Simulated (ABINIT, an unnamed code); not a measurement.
# How the form of the self-energy moves the gap of K2Se (Fm-3m)

How much does the gap of K2Se (Fm-3m) depend on the approximation to the self-energy?

Method: LDA and many-body steps on it, plane waves, in ABINIT 10.8.3.

Most raw output is cut from this account.

**1. The structure**

It takes space group Fm-3m (No. 225, cubic). The conventional cell has a = 7.676 Å, b = 7.676 Å, c = 7.676 Å, α = 90.00°, β = 90.00°, γ = 90.00°. Nearest to K lie 4 Se at 3.32 Å. Nearest to Se lie 8 K at 3.32 Å. Farther neighbours and most contacts between anions are not listed.

The cell and positions come from the Crystallography Open Database and are kept as given unless a step says otherwise.

**2. Empty states on the mesh, 2×2×2 mesh, 224 bands**

This step: ABINIT 10.8.3; DFT, LDA, plane waves, norm-conserving pseudopotentials.

The sums over transitions need many empty states on a uniform mesh; this step solves for them.

run.abi reads:

```
acell 3*1.0 Angstrom
rprim 
  0.000000000000 3.838000000000 3.838000000000
  3.838000000000 0.000000000000 3.838000000000
  3.838000000000 3.838000000000 0.000000000000
ntypat 2
znucl 19 34
natom 3
typat 1 1 2
xred 
  0.250000000000 0.250000000000 0.250000000000
  0.750000000000 0.750000000000 0.750000000000
  0.000000000000 0.000000000000 0.000000000000
pp_dirpath "pseudos"
pseudos "K.upf, Se.upf"
ecut 48
ngkpt 2 2 2
nshiftk 1
shiftk 0 0 0
kptopt 1
chksymbreak 0
iscf -2
irdden 1
istwfk *1
nband 224
nbdbuf 20
tolwfr 1e-09
nstep 60
prtvol 0
indata_prefix "in"
outdata_prefix "out"
tmpdata_prefix "tmp"
```

Run with:

```console
$ OMP_NUM_THREADS=1 mpirun -n 4 abinit run.abi > log
```

It took 1.9 min on 4 MPI ranks of Arm Neoverse V1, shared host; peak memory 0.49 GiB.

This step gave:

| Item | Value |
| --- | --- |
| gap | 1.896 eV |
| k of the valence top | 0.5, 0.5, 0 |
| k of the conduction bottom | 0, 0, 0 |
| least direct gap | 2.037 eV |
| k points computed | 3 |
| lowest point of the top converged band, above the valence top | 72.8378 eV |

On this mesh the gap is 1.896 eV.

The density comes from a self-consistent run that is not shown.

**3. Screening, 2×2×2 mesh, 95 bands, screening to 114.3 eV**

The RPA dielectric matrix is built and inverted for each q.

This step: RPA screening on LDA, plane waves, norm-conserving pseudopotentials.

Edit run.abi of step 2 so:

```diff
@@ -21,10 +21,11 @@
 chksymbreak 0
-iscf -2
-irdden 1
 istwfk *1
-nband 224
-nbdbuf 20
-tolwfr 1e-09
-nstep 60
-prtvol 0
+occopt 1
+irdwfk 1
+optdriver 3
+nband 95
+ecuteps 4.2
+inclvkb 2
+awtr 1
+symchi 1
 indata_prefix "in"
```

Elapsed: 16 s, on 4 MPI ranks; peak memory 1.3 GiB; 65 s of CPU time.

Numbers from this step:

```yaml
eps_infinity_with_local_fields_on_this_mesh_along_the_program_s_q_direction: 4.533
the_same_without_local_fields: 5.560
plasma_frequency: 22.63 eV
plane_waves_in_the_screening_matrix: 331
```

Local fields lower ε∞ by 18 %. On a Γ-centred mesh this coarse the value itself is usually too large, while a short band sum pulls it down.

**4. G0W0, Godby-Needs plasmon pole**

The self-energy is evaluated for the states that the input lists, and the levels follow from it, in one-shot runs by the linearised quasiparticle equation.

This step: G0W0 on LDA, plane waves, norm-conserving pseudopotentials.

Edit run.abi of step 3 so:

```diff
@@ -24,8 +24,17 @@
 irdwfk 1
-optdriver 3
+optdriver 4
 nband 95
+gwcalctyp 0
+ecutsigx 48
+symsigma 1
+nkptgw 2
+kptgw 
+  0.5000000000 0.5000000000 0.0000000000
+  0.0000000000 0.0000000000 0.0000000000
+bdgw 
+  20 23
+  19 24
 ecuteps 4.2
-inclvkb 2
-awtr 1
-symchi 1
+irdscr 1
+ppmodel 1
 indata_prefix "in"
```

The job ended after 9.5 s (4 MPI ranks; peak memory 1.2 GiB; 38 s of CPU time).

This step gave:

```
G0W0 gap on the points computed              : 3.105 eV
starting gap on the mesh                     : 1.896 eV
k of the valence top                         : 0.5, 0.5, 0
k of the conduction bottom                   : 0, 0, 0
Z at the valence top                         : 0.794
Z at the conduction bottom                   : 0.836
least direct G0W0 gap on the computed points : 3.217 eV
```

The gap on the mesh goes from 1.90 eV to 3.10 eV, a correction of +1.21 eV.

**5. G0W0, Engel-Farid plasmon pole**

Edit run.abi of step 4 so:

```diff
@@ -38,3 +38,3 @@
 irdscr 1
-ppmodel 1
+ppmodel 4
 indata_prefix "in"
```

Wall time 6.9 s (4 MPI ranks); peak memory 1.2 GiB; 27 s of CPU time.

Numbers from this step:

```yaml
g0w0_gap_on_the_points_computed: 3.133 eV
starting_gap_on_the_mesh: 1.896 eV
k_of_the_valence_top: 0.5, 0.5, 0
k_of_the_conduction_bottom: 0, 0, 0
z_at_the_valence_top: 0.798
z_at_the_conduction_bottom: 0.838
least_direct_g0w0_gap_on_the_computed_points: 3.245 eV
```

Against G0W0 in ABINIT (2×2×2 mesh, 95 bands, screening to 114.3 eV, Godby-Needs plasmon pole), the gap moves by +0.028 eV.

**6. G0W0, Hybertsen-Louie plasmon pole**

Edit run.abi of step 5 so:

```diff
@@ -38,3 +38,3 @@
 irdscr 1
-ppmodel 4
+ppmodel 2
 indata_prefix "in"
```

The job ended after 9.2 s (4 MPI ranks; peak memory 1.2 GiB; 36 s of CPU time).

This step gave:

```yaml
g0w0_gap_on_the_points_computed: 3.305 eV
starting_gap_on_the_mesh: 1.896 eV
k_of_the_valence_top: 0.5, 0.5, 0
k_of_the_conduction_bottom: 0, 0, 0
least_direct_g0w0_gap_on_the_computed_points: 3.429 eV
```

Against G0W0 in ABINIT (2×2×2 mesh, 95 bands, screening to 114.3 eV, Godby-Needs plasmon pole), the gap moves by +0.200 eV.

**7. One-shot Hartree-Fock**

This step: one-shot Hartree-Fock on LDA, plane waves, norm-conserving pseudopotentials.

Edit run.abi of step 6 so:

```diff
@@ -25,4 +25,4 @@
 optdriver 4
-nband 95
-gwcalctyp 0
+nband 25
+gwcalctyp 5
 ecutsigx 48
@@ -36,5 +36,4 @@
   19 24
-ecuteps 4.2
-irdscr 1
-ppmodel 2
+ixc_sigma 40
+fftgw 31
 indata_prefix "in"
```

It took 4.7 s on 4 MPI ranks; peak memory 1 GiB; 19 s of CPU time.

Numbers from this step:

| Quantity | Value |
| --- | --- |
| quasiparticle gap on the points computed | 8.075 eV |
| starting gap on the mesh | 1.896 eV |
| k of the valence top | 0.5, 0.5, 0 |
| k of the conduction bottom | 0, 0, 0 |
| least direct quasiparticle gap on the computed points | 8.16 eV |

Against G0W0 in ABINIT (2×2×2 mesh, 95 bands, screening to 114.3 eV, Godby-Needs plasmon pole), the gap moves by +4.970 eV.

**8. The runs together**

Times are wall times on 4 MPI ranks of Arm Neoverse V1, shared host, good to a factor of about two. A run's time includes the screening step that it read.

```
                               run   mesh  bands  screening cutoff (eV)  DFT gap (eV)  gap on the mesh (eV)  direct (eV)  ε∞ used   time
    G0W0, Godby-Needs plasmon pole  2×2×2     95                  114.3         1.896                 3.105        3.217     4.53   26 s
    G0W0, Engel-Farid plasmon pole  2×2×2     95                  114.3         1.896                 3.133        3.245     4.53   23 s
G0W0, Hybertsen-Louie plasmon pole  2×2×2     95                  114.3         1.896                 3.305        3.429     4.53   26 s
             one-shot Hartree-Fock  2×2×2      -                      -         1.896                 8.075        8.160        -  4.7 s
```

**9. Results**

* G0W0, Godby-Needs plasmon pole: 3.105 eV
* G0W0, Engel-Farid plasmon pole: 3.133 eV
* G0W0, Hybertsen-Louie plasmon pole: 3.305 eV
* one-shot Hartree-Fock: 8.075 eV
* known limits: not at the basis limit; no spin-orbit coupling; coarse k mesh

In words: G0W0, Engel-Farid plasmon pole: +0.028 eV against G0W0, Godby-Needs plasmon pole. G0W0, Hybertsen-Louie plasmon pole: +0.200 eV against G0W0, Godby-Needs plasmon pole. One-shot Hartree-Fock: +4.970 eV against G0W0, Godby-Needs plasmon pole. Bare exchange alone opens the gap to 8.07 eV; against G0W0, correlation takes back 4.97 eV. Bands and cutoff are finite, so the gap is not at the basis limit. The miss can reach some tenths of an eV and take either sign; the mesh is an error of its own. In the G0W0 runs levels were corrected at 2 k points alone, so a gap called «on the mesh» is the least over those, and an edge elsewhere would be missed. The 2×2×2 mesh is coarse for this cell, which bears on the long-range parts of exchange and screening. The many-body steps are scalar-relativistic: spin-orbit coupling is not in them.

[Paths, hosts, dates, memory and timing lines, banners, echoed tables and standing remarks are left out of the program output.]

[Logs are printed without paths, hosts, clocks, repeated set-up lines and the standing remarks that a program may print on its own settings, such as how far it seeks lower states.]

[Runs of the session that timed out or met a known fault of the program may be left out.]

[Hosts, paths, dates, database ids (printed as entryN), source tags and the programs' standing remarks are cut or masked in the printed files.]

[G0W0 gaps are taken among the corrected bands and points alone; a level outside them can change the order at an edge.]

[Where the unnamed code stands beside ABINIT at settings called matched, ABINIT's density can come from a denser mesh and the files from another edition; pairs whose starting gaps differed by over 0.03 eV were left out, so agreement reads better than it is.]
